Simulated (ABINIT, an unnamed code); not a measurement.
# BaTiO3 (P4mm): one GW calculation in two programs, part 2 of 2

At matched settings, how closely do two programs agree for BaTiO3 (P4mm)?

ABINIT 10.8.3 and the unnamed code; PBE and many-body steps on it, plane waves. Known limits of the many-body steps: not at the basis limit; no spin-orbit coupling; coarse k mesh.

So far. Step 3 (Screening, 4×4×4 mesh, 118 bands, screening to 141.5 eV): Local fields lower ε∞ by 8 %. On a Γ-centred mesh this coarse the value itself is usually too large, while a short band sum pulls it down. Step 4 (ABINIT, norm-conserving, Godby-Needs plasmon pole): The gap on the mesh goes from 1.83 eV to 3.29 eV, a correction of +1.46 eV.

The database entry behind the starting cell differs from later determinations by our own check (c/a about 0.6 % short), so it need not match the best structure at ambient conditions.

**6. ABINIT, norm-conserving, contour deformation**

This step: G0W0 on PBE, plane waves, norm-conserving pseudopotentials.

File run.abi:

```
acell 3*1.0 Angstrom
rprim 
  3.999800000000 0.000000000000 0.000000000000
  0.000000000000 3.999800000000 0.000000000000
  0.000000000000 0.000000000000 4.018000000000
ntypat 3
znucl 56 22 8
natom 5
typat 1 2 3 3 3
xred 
  0.000000000000 0.000000000000 0.000000000000
  0.500000000000 0.500000000000 0.490000000000
  0.500000000000 0.500000000000 0.019000000000
  0.500000000000 0.000000000000 0.517000000000
  0.000000000000 0.500000000000 0.517000000000
pp_dirpath "pseudos"
pseudos "Ba.upf, Ti.upf, O.upf"
ecut 38
ngkpt 4 4 4
nshiftk 1
shiftk 0 0 0
kptopt 1
chksymbreak 0
istwfk *1
occopt 1
irdwfk 1
optdriver 4
nband 118
gwcalctyp 2
ecutsigx 38
symsigma 1
nkptgw 2
kptgw 
  0.5000000000 0.5000000000 0.5000000000
  0.0000000000 0.0000000000 0.0000000000
bdgw 
  18 23
  19 23
ecuteps 5.2
irdscr 1
indata_prefix "in"
outdata_prefix "out"
tmpdata_prefix "tmp"
```

Command:

```bash
> OMP_NUM_THREADS=1 mpirun -n 4 abinit run.abi > log
```

Numbers of over 12 decimals in the logs are rounded to 6 here.

Log:

```text
.Version 10.8.3 of ABINIT. v10.8.2 released Aug 2026.

 Symmetries : space group P4 m m (# 99); Bravais tP (primitive tetrag.)
[... echo of the input left out ...]
== DATASET  1 ==================================================================
-   mpi_nproc: 4, omp_nthreads: 1 (-1 if OMP is not activated)

--- !DatasetInfo
iteration_state: {dtset: 1, }
dimensions: {natom: 5, nkpt: 18, mband: 118, nsppol: 1, nspinor: 1, nspden: 1, mpw: 4929, }
cutoff_energies: {ecut:  38.0, pawecutdg:  -1.0, }
electrons: {nelect:   4.00000000E+01, charge:   0.00000000E+00, occopt:   1.00000000E+00, tsmear:   1.00000000E-02, }

 SIGMA: Calculation of the GW corrections

 Based on a program developped by R.W. Godby, V. Olevano, G. Onida, and L. Reining.
 Incorporated in ABINIT by V. Olevano, G.-M. Rignanese, and M. Torrent.
.Using double precision arithmetic ; gwpc =  8

[... cell and pseudopotentials left out ...]
--------------------------------------------------------------------------------

 ==== K-mesh for the wavefunctions ====
 Number of points in the irreducible wedge :    18
[... list of points left out ...]
 Together with  8 symmetry operations and time-reversal symmetry
 yields    64 points in the full Brillouin Zone.

 ==== Q-mesh for screening function ====
 Number of points in the irreducible wedge :    18
[... list of points left out ...]
 Together with  8 symmetry operations and time-reversal symmetry
 yields    64 points in the full Brillouin Zone.

 vcoul_init : cutoff-mode = AUXILIARY_FUNCTION
 q-points for optical limit:   1
     1)      0.000010    0.000020    0.000030
 setmesh: FFT mesh size selected  =    45x   45x   45
          total number of points  =        91125

 Number of electrons calculated from density =   40.0000; Expected =   40.0000
[...]
number of omega for Sigma on real axis              0
 max omega for Sigma on real axis  [eV]           0.00
 zcut for avoiding poles [eV]                     0.10

 EPSILON^-1 parameters (SCR file):
 dimension of the eps^-1 matrix on file            251
 dimension of the eps^-1 matrix used               251
 number of plane-waves for wavefunctions          4929
 number of bands                                   118
 number of q-points in IBZ                          18
 number of frequencies                              24
 number of real frequencies                         16
 number of imag frequencies                          8

 matrix elements of self-energy operator (all in [eV])

 Perturbative Calculation

--- !SelfEnergy_ee
iteration_state: {dtset: 1, }
kpoint     : [   0.500,    0.500,    0.500, ]
spin       : 1
KS_gap     :    4.212
QP_gap     :    5.747
Delta_QP_KS:    1.536
data: !SigmaeeData |
     Band     E0 <VxcDFT>   SigX SigC(E0)      Z dSigC/dE  Sig(E)    E-E0       E
       18   6.549 -19.970 -25.000   5.024   0.705  -0.418 -19.974  -0.005   6.544
       18   0.000   0.000   0.000   0.000   0.000   0.000   0.000   0.000   0.000
       19   6.549 -19.970 -25.000   5.024   0.705  -0.418 -19.974  -0.005   6.544
[...]
--- !SelfEnergy_ee
iteration_state: {dtset: 1, }
kpoint     : [   0.000,    0.000,    0.000, ]
spin       : 1
KS_gap     :    2.106
QP_gap     :    3.593
Delta_QP_KS:    1.487
data: !SigmaeeData |
     Band     E0 <VxcDFT>   SigX SigC(E0)      Z dSigC/dE  Sig(E)    E-E0       E
[...]
23   8.671 -19.000 -11.886  -5.063   0.727  -0.375 -17.509   1.491  10.162
       23   0.000   0.000   0.000   0.000   0.000   0.000   0.000   0.000   0.000

== END DATASET(S) ==============================================================
================================================================================

 -outvars: echo values of variables after computation  --------
           etotal      0.0000000000E+00
            nband         118
             nkpt          18
          spgroup          99
 [... the other variables as echoed above ...]

 Calculation completed.
```

Numbers from this step:

```yaml
g0w0_gap_on_the_points_computed: 3.316 eV
starting_gap_on_the_mesh: 1.826 eV
k_of_the_valence_top: 0.5, 0.5, 0.5
k_of_the_conduction_bottom: 0, 0, 0
z_at_the_valence_top: 0.704
z_at_the_conduction_bottom: 0.729
least_direct_g0w0_gap_on_the_computed_points: 3.593 eV
```

Against G0W0 in ABINIT (4×4×4 mesh, 118 bands, screening to 141.5 eV, Godby-Needs plasmon pole), the gap moves by +0.030 eV.

**7. The unnamed code, norm-conserving, Godby-Needs plasmon pole**

This step: unnamed code; G0W0 on PBE, plane waves, norm-conserving pseudopotentials.

Now the one-shot GW correction: screening in the RPA, then the self-energy of the levels asked for.

File input.yaml:

```yaml
crystal:
  lattice:
    - [3.9998, 0.0, 0.0]
    - [0.0, 3.9998, 0.0]
    - [0.0, 0.0, 4.018]
  atoms:
    - { symbol: Ba, position: [0.0, 0.0, 0.0] }
    - { symbol: Ti, position: [0.5, 0.5, 0.49] }
    - { symbol: O, position: [0.5, 0.5, 0.019] }
    - { symbol: O, position: [0.5, 0.0, 0.517] }
    - { symbol: O, position: [0.0, 0.5, 0.517] }
kpoints:
  mp_grid: { grid: [4, 4, 4] }
hamiltonian:
  xc: pbe
  pseudopotentials: { kind: nc, accuracy: standard }
scf:
  occupations: { method: fixed }
gw:
  n_empty_bands: 98
  ecut_chi: 141.5
  qp_bands: [v2, c2]
  qp_kpoints: [[0.5, 0.5, 0.5], [0.0, 0.0, 0.0]]
  screening: { model: godby_needs }
  pair_densities: pseudo
  plasmon_pole_fit_frequency: 29.2917
basis:
  ecutwfc: 1034.03
```

Command:

```bash
> dft run input.yaml --threads 4 --pin off --max-ram 14745MiB --backend cpu --events-out ev --progress --plain --runs-dir out
```

Log:

```text
Warning: basis.ecutwfc = 1034.03 eV is below the records' recommended 1142.878222 eV, and the density's cutoff is lower with it unless basis.ecutrho_ratio is high enough to keep the records' density cutoff: compare with a run at a higher cutoff
Engine: dft, aarch64-unknown-linux-gnu
Pseudopotentials: kind: nc
Pseudopotential: Ba, nc, valence charge 10, recommended cutoff 770 eV (normal), Ba.nc.paw (PseudoDojo's, or run here from an input of PseudoDojo's; its table is named by hamiltonian.pseudopotentials.accuracy)
Pseudopotential: Ti, nc, valence charge 12, recommended cutoff 1142.878222 eV (normal), Ti.nc.paw (PseudoDojo's, or run here from an input of PseudoDojo's; its table is named by hamiltonian.pseudopotentials.accuracy)
Pseudopotential: O, nc, valence charge 6, recommended cutoff 1142.878222 eV (normal), O.nc.paw (PseudoDojo's, or run here from an input of PseudoDojo's; its table is named by hamiltonian.pseudopotentials.accuracy)
Functional definition: PBE
  parameter kappa = 0.804
  parameter beta = 0.066725
  exchange = pbe_x(kappa = kappa, mu = beta*pi^2/3)
  correlation = pbe_c(beta = beta)
Crystal: 5 atoms, lattice volume = 64.282 Å³
Basis set: ecut = 1034.03 eV, 4929 PW (Γ)
Bands: 25, of which v1, the nominal top of the filled ones, is band 20 counted from 1 (19 counted from 0)
Symmetry: 8 space group operations
Space group: P4mm (ITA 99), of the structure as read, at distance tolerance 4.0e-5 Å
k-points: 18 of 64 (time reversal used)
Non-local potential: Ba, projectors of the file, l = 0: 2, l = 1: 2, l = 2: 2, l = 3: 2
Non-local potential: Ti, projectors of the file, l = 0: 2, l = 1: 2, l = 2: 2
Non-local potential: O, projectors of the file, l = 0: 2, l = 1: 2, l = 2: 1
Initial density: superposition of atomic densities (chi_scale 0.1, normalization cell, long waves kept (reshape's long-wave potential 0.00 eV rms))
Initial wavefunctions: pseudopotential atomic-orbital guess
Functional: x = pbe(κ = 0.804, μ = 0.219515), c = pbe(β = 0.066725)
SCF iter   1: F=—  HF=-3736.562975 eV  |F-HF|=—  |Δ(HF+E_count)|=         —  Δρ=5.02e-2  dr2=1.87e0  ethr=3.10e-3  ⟨swp⟩=5.9  Hψ=1886  notcnv=0  defer=37
preconditioner: auto → Resta (q_TF=auto, 2.521 Å⁻¹)  ε∞=5.8  [insulator: Δε(μ)=2.428 eV  Ē_g=11.615 eV  n_scr=18 (ndim 8)  ℏωp=25.4 eV  f_vac=0.000  ε∞_Penn≈5.8]
SCF iter   2: F=—  HF=-3736.157907 eV  |F-HF|=—  |Δ(HF+E_count)|=   4.05e-1  Δρ=2.78e-2  dr2=4.81e-1  ethr=3.10e-3  ⟨swp⟩=3.6  Hψ=716  notcnv=0  defer=39
SCF iter   3: F=—  HF=-3736.088645 eV  |F-HF|=—  |Δ(HF+E_count)|=   6.93e-2  Δρ=1.83e-2  dr2=2.23e-1  ethr=1.20e-3  ⟨swp⟩=2.6  Hψ=787  notcnv=0  defer=44
SCF iter   4: F=—  HF=-3736.054898 eV  |F-HF|=—  |Δ(HF+E_count)|=   3.37e-2  Δρ=4.94e-3  dr2=1.38e-2  ethr=5.56e-4  ⟨swp⟩=3.1  Hψ=743  notcnv=0  defer=46
SCF iter   5: F=—  HF=-3736.056541 eV  |F-HF|=—  |Δ(HF+E_count)|=   1.64e-3  Δρ=1.27e-3  dr2=6.20e-4  ethr=3.45e-5  ⟨swp⟩=3.1  Hψ=917  notcnv=0  defer=50
SCF iter   6: F=—  HF=-3736.057152 eV  |F-HF|=—  |Δ(HF+E_count)|=   6.12e-4  Δρ=3.52e-4  dr2=7.10e-5  ethr=1.55e-6  ⟨swp⟩=2.0  Hψ=772  notcnv=0  defer=50
SCF iter   7: F=—  HF=-3736.057155 eV  |F-HF|=—  |Δ(HF+E_count)|=   3.07e-6  Δρ=1.50e-4  dr2=1.16e-5  ethr=1.77e-7  ⟨swp⟩=2.2  Hψ=698  notcnv=0  defer=44
SCF iter   8: F=—  HF=-3736.057154 eV  |F-HF|=—  |Δ(HF+E_count)|=   8.41e-7  Δρ=4.53e-5  dr2=8.04e-7  ethr=2.89e-8  ⟨swp⟩=2.0  Hψ=692  notcnv=0  defer=45
SCF iter   9: F=-3736.057155 eV  HF=-3736.057155 eV  |F-HF|=2.25e-8  |Δ(HF+E_count)|=   5.45e-7  Δρ=8.09e-6  dr2=3.63e-8  ethr=2.50e-10  ⟨swp⟩=13.9  Hψ=2932  notcnv=0
SCF 1 converged in 9 iterations: F = -3736.057155 eV  dr2 = 3.63e-8
NSCF: frozen V_eff on 18 k-points
G₀W₀ screening: q 1/18
[... further progress lines ...]
SCF converged after 9 iterations
Free energy (F): -3736.057155 eV
Harris-Foulkes:  -3736.057155 eV  (|F-HF|=2.25e-8)
Internal energy: -3736.057155 eV  (E = F + TS)
E sigma→0 (E₀):  -3736.057155 eV
Fermi energy:    10.347628 eV
--- Per-component energies (eV) ---
  E_band       = -139.500704
  E_kinetic    = 1707.663395
  E_local      = -2600.189403  (includes V_loc(G=0)·N_el)
  E_nonlocal   = -78.229638
  E_hartree    = 811.852854
  E_xc         = -760.776425
  E_vxc        = -792.448605  (∫ρ·V_xc dr)
  E_ewald      = -2816.377938
  E_smearing   = -0.000000  (= −TS)
  E_closure    = -0.000000  (closes the sum)
  Σ components = -3736.057155   (vs F -3736.057155, Δ=0.00e0)
--- Band table (eV; the first three rows and the last of 18) ---
  k-point 0: bands = [... 16 lower, 9.1983, 10.0747, 10.0882, 10.0882, 12.1913, 12.4025, 12.4025, 14.4015, ... 1 higher]
  k-point 1: bands = [... 16 lower, 8.7995, 9.1096, 9.8640, 9.8640, 12.2542, 13.2317, 13.2317, 14.4009, ... 1 higher]
  k-point 2: bands = [... 16 lower, 8.4552, 8.4613, 9.6737, 9.6737, 12.3194, 13.9510, 13.9510, 14.4020, ... 1 higher]
  k-point 17: bands = [... 16 lower, 7.9949, 10.2651, 10.2651, 10.3476, 14.5689, 14.5689, 14.5692, 17.0030, ... 1 higher]
--- G₀W₀: ω_p = 29.2917 eV, 64 q-points, 98 empty bands' worth ---
  eigenvalues of the whole cell's RPA ε∞ on this k-mesh (on a slab, of 1 + 4πα/V) = 6.0598, 6.4306, 6.4306; static W/v taken at q = 0 is 0.158554
  GN-PPA: 1130516/3830549 pairs with Re ω̃² < 0 across q-mesh
  bands read: the sum over 118 bands ends inside a degenerate multiplet in 3 slots, whose members it reads at an even weight; the widest, k=0: bands 118 to 119 (counted from 1) at 1/2 each
    ik  band        ε_KS         Σx   Σc(E_QP)       V_xc       Z   E_QP_lin       E_QP  E_QP is
     0    19     10.0882   -24.6434     4.6227   -20.0698  0.7656    10.1373    10.1373  root
     0    20     10.0882   -24.6434     4.6227   -20.0698  0.7656    10.1373    10.1373  root
     0    21     12.1913   -11.4152    -5.8929   -18.8287  0.7755    13.7282    13.7119  root
     0    22     12.4025   -11.8944    -5.5876   -19.0139  0.7748    13.9510    13.9343  root
    17    19     10.2651   -24.9864     5.1056   -19.9259  0.7592    10.3103    10.3103  root
    17    20     10.3476   -25.0176     5.1343   -19.9464  0.7584    10.4108    10.4108  root
    17    21     14.5689   -13.1861    -6.7908   -21.8581  0.7435    16.4653    16.4502  root
    17    22     14.5689   -13.1861    -6.7908   -21.8581  0.7435    16.4653    16.4502  root
```

Run time: 31 s. Hardware: 4 threads; peak memory 0.9 GiB.

In the SCF lines HF is the Harris–Foulkes energy and dr2 the Hartree energy of the density residual, in eV; the loop may stop once dr2 is under the threshold and the program's other checks hold. Hψ counts applications of the Hamiltonian.

Numbers from this step:

```
G0W0 gap on the points computed : 3.301 eV
starting gap on the mesh        : 1.844 eV
Z at the valence top            : 0.7584
Z at the conduction bottom      : 0.7755
k of the valence top            : -0.5, -0.5, -0.5
k of the conduction bottom      : 0, 0, 0
gap by the linearised equation  : 3.317 eV
```

Against G0W0 in ABINIT (4×4×4 mesh, 118 bands, screening to 141.5 eV, Godby-Needs plasmon pole), the gap moves by +0.015 eV.

**8. The unnamed code, PAW, contour deformation**

This step: G0W0 on PBE, plane waves, PAW.

input.yaml, the sections that differ from step 7:

```yaml
hamiltonian:
  xc: pbe
gw:
  n_empty_bands: 98
  ecut_chi: 141.5
  qp_bands: [v2, c2]
  qp_kpoints: [[0.5, 0.5, 0.5], [0.0, 0.0, 0.0]]
  screening: { model: contour_deformation }
# crystal, kpoints, scf: as in step 7
# basis: removed
```

Log:

```text
[...]
Crystal: 5 atoms, lattice volume = 64.282 Å³
Basis set: ecut = 420 eV, 1237 PW (Γ)
Bands: 25, of which v1, the nominal top of the filled ones, is band 20 counted from 1 (19 counted from 0)
Symmetry: 8 space group operations
[...]
k-points: 18 of 64 (time reversal used)
[...]
SCF iter   1: F=—  HF=-10159.568118 eV  |F-HF|=—  |Δ(HF+E_count)|=         —  Δρ=1.27e-3  dr2=4.60e-4  ethr=1.77e-3  ⟨swp⟩=4.2  Hψ=1899  notcnv=0  defer=33
[...]
SCF iter   7: F=-10159.568598 eV  HF=-10159.568598 eV  |F-HF|=4.54e-9  |Δ(HF+E_count)|=   7.39e-9  Δρ=3.36e-6  dr2=6.18e-9  ethr=2.50e-10  ⟨swp⟩=2.2  Hψ=886  notcnv=0
SCF 1 converged in 7 iterations: F = -10159.568598 eV  dr2 = 6.18e-9
[...]
NSCF: frozen V_eff on 18 k-points
G₀W₀ screening: q 1/18
[... further progress lines ...]
SCF converged after 7 iterations
Free energy (F): -10159.568598 eV
[...]
Internal energy: -10159.568598 eV  (E = F + TS)
E sigma→0 (E₀):  -10159.568598 eV
Fermi energy:    10.303626 eV
[...]
--- Band table (eV; the first three rows and the last of 18) ---
  k-point 0: bands = [... 16 lower, 9.1503, 10.0380, 10.0517, 10.0517, 12.1307, 12.3429, 12.3429, 14.3234, ... 1 higher]
  k-point 1: bands = [... 16 lower, 8.7499, 9.0643, 9.8278, 9.8278, 12.1929, 13.1706, 13.1706, 14.3225, ... 1 higher]
  k-point 2: bands = [... 16 lower, 8.4067, 8.4116, 9.6386, 9.6386, 12.2575, 13.8879, 13.8879, 14.3235, ... 1 higher]
  k-point 17: bands = [... 16 lower, 7.9497, 10.2209, 10.2209, 10.3036, 14.5021, 14.5021, 14.5030, 16.9430, ... 1 higher]
--- G₀W₀: contour deformation, 6 samples at zero and on the imaginary axis and 1 off it, 64 q-points, 98 empty bands' worth ---
[...]
`?` marks the rows in doubt; gw_qp.tsv's column doubts and the gw_qp event give each row's grounds
[...]
0    19     10.0517   -25.6828     4.5480   -21.1310  0.7215    10.0479    10.0479  root
     0    20     10.0517   -25.6828     4.5480   -21.1310  0.7215    10.0479    10.0479  root
     0    21     12.1307   -12.5845    -6.2224   -20.2537  0.7311    13.6283    13.5775  root
     0    22     12.3429   -13.0871    -5.9081   -20.4362  0.7299    13.8344    13.7839  root
    17    19     10.2209   -25.8321     5.0412   -20.7635  0.7123    10.1936    10.1936  root
    17    20     10.3036   -25.8662     5.0669   -20.7852  0.7110    10.2895    10.2895  root
    17    21     14.5021   -14.7293    -7.4258   -23.6637  0.6659    16.1167    16.0107  root ?
    17    22     14.5021   -14.7293    -7.4258   -23.6637  0.6659    16.1167    16.0107  root ?
```

It took 23 s on 4 threads; peak memory 0.52 GiB; 88 s of CPU time.

Numbers from this step:

```yaml
g0w0_gap_on_the_points_computed: 3.288 eV
starting_gap_on_the_mesh: 1.827 eV
z_at_the_valence_top: 0.7110
z_at_the_conduction_bottom: 0.7311
k_of_the_valence_top: -0.5, -0.5, -0.5
k_of_the_conduction_bottom: 0, 0, 0
gap_by_the_linearised_equation: 3.339 eV
```

Against G0W0 in ABINIT (4×4×4 mesh, 118 bands, screening to 141.5 eV, contour deformation), the gap moves by −0.028 eV.

**9. The unnamed code, norm-conserving, contour deformation**

This step: G0W0 on PBE, plane waves, norm-conserving pseudopotentials.

Edit input.yaml of step 8 so:

```diff
@@ -15,2 +15,3 @@
   xc: pbe
+  pseudopotentials: { kind: nc, accuracy: standard }
 scf:
@@ -23 +24,4 @@
   screening: { model: contour_deformation }
+  pair_densities: pseudo
+basis:
+  ecutwfc: 1034.03
```

Log:

```text
[...]
Crystal: 5 atoms, lattice volume = 64.282 Å³
Basis set: ecut = 1034.03 eV, 4929 PW (Γ)
Bands: 25, of which v1, the nominal top of the filled ones, is band 20 counted from 1 (19 counted from 0)
Symmetry: 8 space group operations
[...]
k-points: 18 of 64 (time reversal used)
[...]
0    22     12.4025   -11.8944    -5.6615   -19.0139  0.7324    13.9119    13.8604  root
    17    19     10.2651   -24.9864     5.0480   -19.9259  0.7133    10.2526    10.2526  root
    17    20     10.3476   -25.0176     5.0727   -19.9464  0.7120    10.3491    10.3491  root
    17    21     14.5689   -13.1861    -7.1306   -21.8581  0.6686    16.2214    16.1104  root ?
    17    22     14.5689   -13.1861    -7.1306   -21.8581  0.6686    16.2214    16.1104  root ?
[key lines of the parts left out:]
SCF converged after 9 iterations
Free energy (F): -3736.057155 eV
Fermi energy:    10.347628 eV
```

The job ended after 39 s (4 threads; peak memory 0.9 GiB; 2.6 min of CPU time).

Numbers from this step:

| Property | Result |
| --- | --- |
| G0W0 gap on the points computed | 3.305 eV |
| starting gap on the mesh | 1.844 eV |
| k of the valence top | -0.5, -0.5, -0.5 |
| k of the conduction bottom | 0, 0, 0 |
| gap by the linearised equation | 3.356 eV |

Against G0W0 in ABINIT (4×4×4 mesh, 118 bands, screening to 141.5 eV, contour deformation), the gap moves by −0.011 eV.

**10. Side by side**

Times are wall times on the hardware named with each run, good to a factor of about two.

| run | mesh | bands | screening cutoff (eV) | DFT gap (eV) | gap on the mesh (eV) | direct (eV) | ε∞ used | time |
| --- | --- | --- | --- | --- | --- | --- | --- | --- |
| ABINIT, norm-conserving, Godby-Needs plasmon pole | 4×4×4 | 118 | 141.5 | 1.826 | 3.286 | 3.573 | 6.18 | - |
| ABINIT, norm-conserving, contour deformation | 4×4×4 | 118 | 141.5 | 1.826 | 3.316 | 3.593 | 6.26 | - |
| unnamed code, norm-conserving, Godby-Needs plasmon pole | 4×4×4 | 118 | 141.5 | 1.844 | 3.301 | - | 6.31 | 31 s |
| unnamed code, PAW, contour deformation | 4×4×4 | 118 | 141.5 | 1.827 | 3.288 | - | 6.37 | 23 s |
| unnamed code, norm-conserving, contour deformation | 4×4×4 | 118 | 141.5 | 1.844 | 3.305 | - | 6.31 | 39 s |

**11. Results**

```yaml
abinit_norm_conserving_godby_needs_plasmon_pole: 3.286 eV
abinit_norm_conserving_contour_deformation: 3.316 eV
dft_norm_conserving_godby_needs_plasmon_pole: 3.301 eV
dft_paw_contour_deformation: 3.288 eV
dft_norm_conserving_contour_deformation: 3.305 eV
known_limits: not at the basis limit; no spin-orbit coupling; coarse k mesh
```

**Reading.** The unnamed code, norm-conserving, Godby-Needs plasmon pole lies +0.015 eV from ABINIT, norm-conserving, Godby-Needs plasmon pole; the starts differ by +0.018 eV and the shifts by −0.003 eV. The unnamed code solves the quasiparticle equation for its root while ABINIT linearises it; linearised, the unnamed code gives 3.317 eV, +0.031 eV from ABINIT. The unnamed code, PAW, contour deformation lies −0.028 eV from ABINIT, norm-conserving, contour deformation; the starts differ by +0.001 eV and the shifts by −0.029 eV. The unnamed code solves the quasiparticle equation for its root while ABINIT linearises it; linearised, the unnamed code gives 3.339 eV, +0.023 eV from ABINIT. The unnamed code, norm-conserving, contour deformation lies −0.011 eV from ABINIT, norm-conserving, contour deformation; the starts differ by +0.018 eV and the shifts by −0.029 eV. The unnamed code solves the quasiparticle equation for its root while ABINIT linearises it; linearised, the unnamed code gives 3.356 eV, +0.040 eV from ABINIT. Rows with PAW differ in potentials and in the treatment of core-valence exchange; only pairs with norm-conserving files and the same frequency model test the programs themselves. The unnamed code builds its density on the GW mesh itself and its time holds the whole chain; ABINIT read a density from a denser mesh. Bands and cutoff are finite, so the gap is not at the basis limit. The miss can reach some tenths of an eV and take either sign; the mesh is an error of its own. In the G0W0 runs levels were corrected at 2 k points alone, so a gap called «on the mesh» is the least over those, and an edge elsewhere would be missed. The 4×4×4 mesh is coarse for this cell (its supercell is 16 Å along the shortest edge). The RPA ε∞ on it, from the PBE start, is 6.06 and 6.43; such meshes misread the long-range screening, most where the gap is narrow. The many-body steps are scalar-relativistic: spin-orbit coupling is not in them.

[Paths, hosts, dates, memory and timing lines, banners, echoed tables and standing remarks are left out of the program output.]

[Logs are printed without paths, hosts, clocks, repeated set-up lines and the standing remarks that a program may print on its own settings, such as how far it seeks lower states.]

[Runs of the session that timed out or met a known fault of the program may be left out.]

[Hosts, paths, dates, database ids (printed as entryN), source tags and the programs' standing remarks are cut or masked in the printed files.]

[G0W0 gaps are taken among the corrected bands and points alone; a level outside them can change the order at an edge.]

[Where the unnamed code stands beside ABINIT at settings called matched, ABINIT's density can come from a denser mesh and the files from another edition; pairs whose starting gaps differed by over 0.03 eV were left out, so agreement reads better than it is.]
